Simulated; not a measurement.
# AlCo (Pm-3m): optical mode 1 T1u, moving along [110] against strain, fitted and tested on a withheld row

System: AlCo (Pm-3m), 1 Al and 1 Co in the cell. From the study “AlCo (Pm-3m): modes against uniaxial strain along [110]”.

Method: DFT LDA, scalar-relativistic, plane waves, PAW; PAW set soft_1. Settings shared by all rows: cutoff 420 eV. These are harmonic frequencies at zero temperature: anharmonic shifts, linewidths and thermal expansion are left out. The runs are without spin polarisation, although Co often carries a moment. The PAW files were made for PBE; the program adapts parts of them to the functional of the run, but their partial waves stay those of PBE, an approximation that was not tested in this session. Only the zone centre was solved, so an instability at another wavevector cannot show here.

Optical modes are counted from below at rest and tracked from member to member by their patterns, and modes that stay within 0.3 cm⁻¹ of each other stand once; labels, where given, are those at rest; the edges not held and the atoms are relaxed in each cell; all runs use 16×16×16 k points and Methfessel-Paxton smearing of 0.2 eV.

Computed values, one withheld:

| strain (%) | optical mode 1 T1u, moving along [110] (cm⁻¹) |
| --- | --- |
| -4 | 382.81 |
| -3 | 374.71 |
| -2 | 365.88 |
| -1 | 356.33 |
| 0 | 345.87 |
| 1 | 334.53 |
| 2 | ? |
| 3 | 310.30 |
| 4 | 297.75 |

What optical mode 1 T1u, moving along [110] should the row at strain = 2 % hold? Fit a suitable law to the other rows.

**Law.** A mode that keeps its pattern shifts smoothly with strain, linearly at first; a cubic holds the slope and its change. In symbols, ω = c0 + c1 x + c2 x² + c3 x³, x in %, with optical mode 1 T1u, moving along [110] in cm⁻¹.

**Fit.** Least squares on 8 rows gives c0 = 345.749, c1 = -10.859, c2 = -0.34672 and c3 = 0.014163.

| strain (%) | computed | fit | computed − fit |
| --- | --- | --- | --- |
| -4 | 382.81 | 382.731 | 0.079 |
| -3 | 374.71 | 374.823 | -0.113 |
| -2 | 365.88 | 365.967 | -0.087 |
| -1 | 356.33 | 356.247 | 0.083 |
| 0 | 345.87 | 345.749 | 0.121 |
| 1 | 334.53 | 334.557 | -0.027 |
| 3 | 310.30 | 310.434 | -0.134 |
| 4 | 297.75 | 297.672 | 0.078 |

At zero strain the mode shifts by -10.9 cm⁻¹, or -3.14 %, for each percent of strain.

**Prediction.** At strain = 2 % the law predicts 322.757 cm⁻¹. The computed value is 322.60 cm⁻¹, 0.157 below the prediction (under 0.1 % of it). The row lies between fitted rows, so this is an interpolation. The miss is 1.6 times the rms residual of the fit, 0.095.

Wall times in the study that this comes from, which may hold more runs than are used here (LDA, AlCo, 2 atoms, cutoff 420 eV), all on 4 threads of Arm Neoverse V2, shared host:

| run | k-mesh | runs | wall time |
| --- | --- | --- | --- |
| cell relaxation | 14×14×14 | 1 | 3 s |
| cell relaxation | 16×16×16 | 9 | 2.8 to 11 s each |
| DFPT phonons | 16×16×16 | 9 | 6.8 to 29 s each |

[Hosts, paths, dates, database ids (printed as entryN), source tags and the programs' standing remarks are cut or masked in the printed files.]
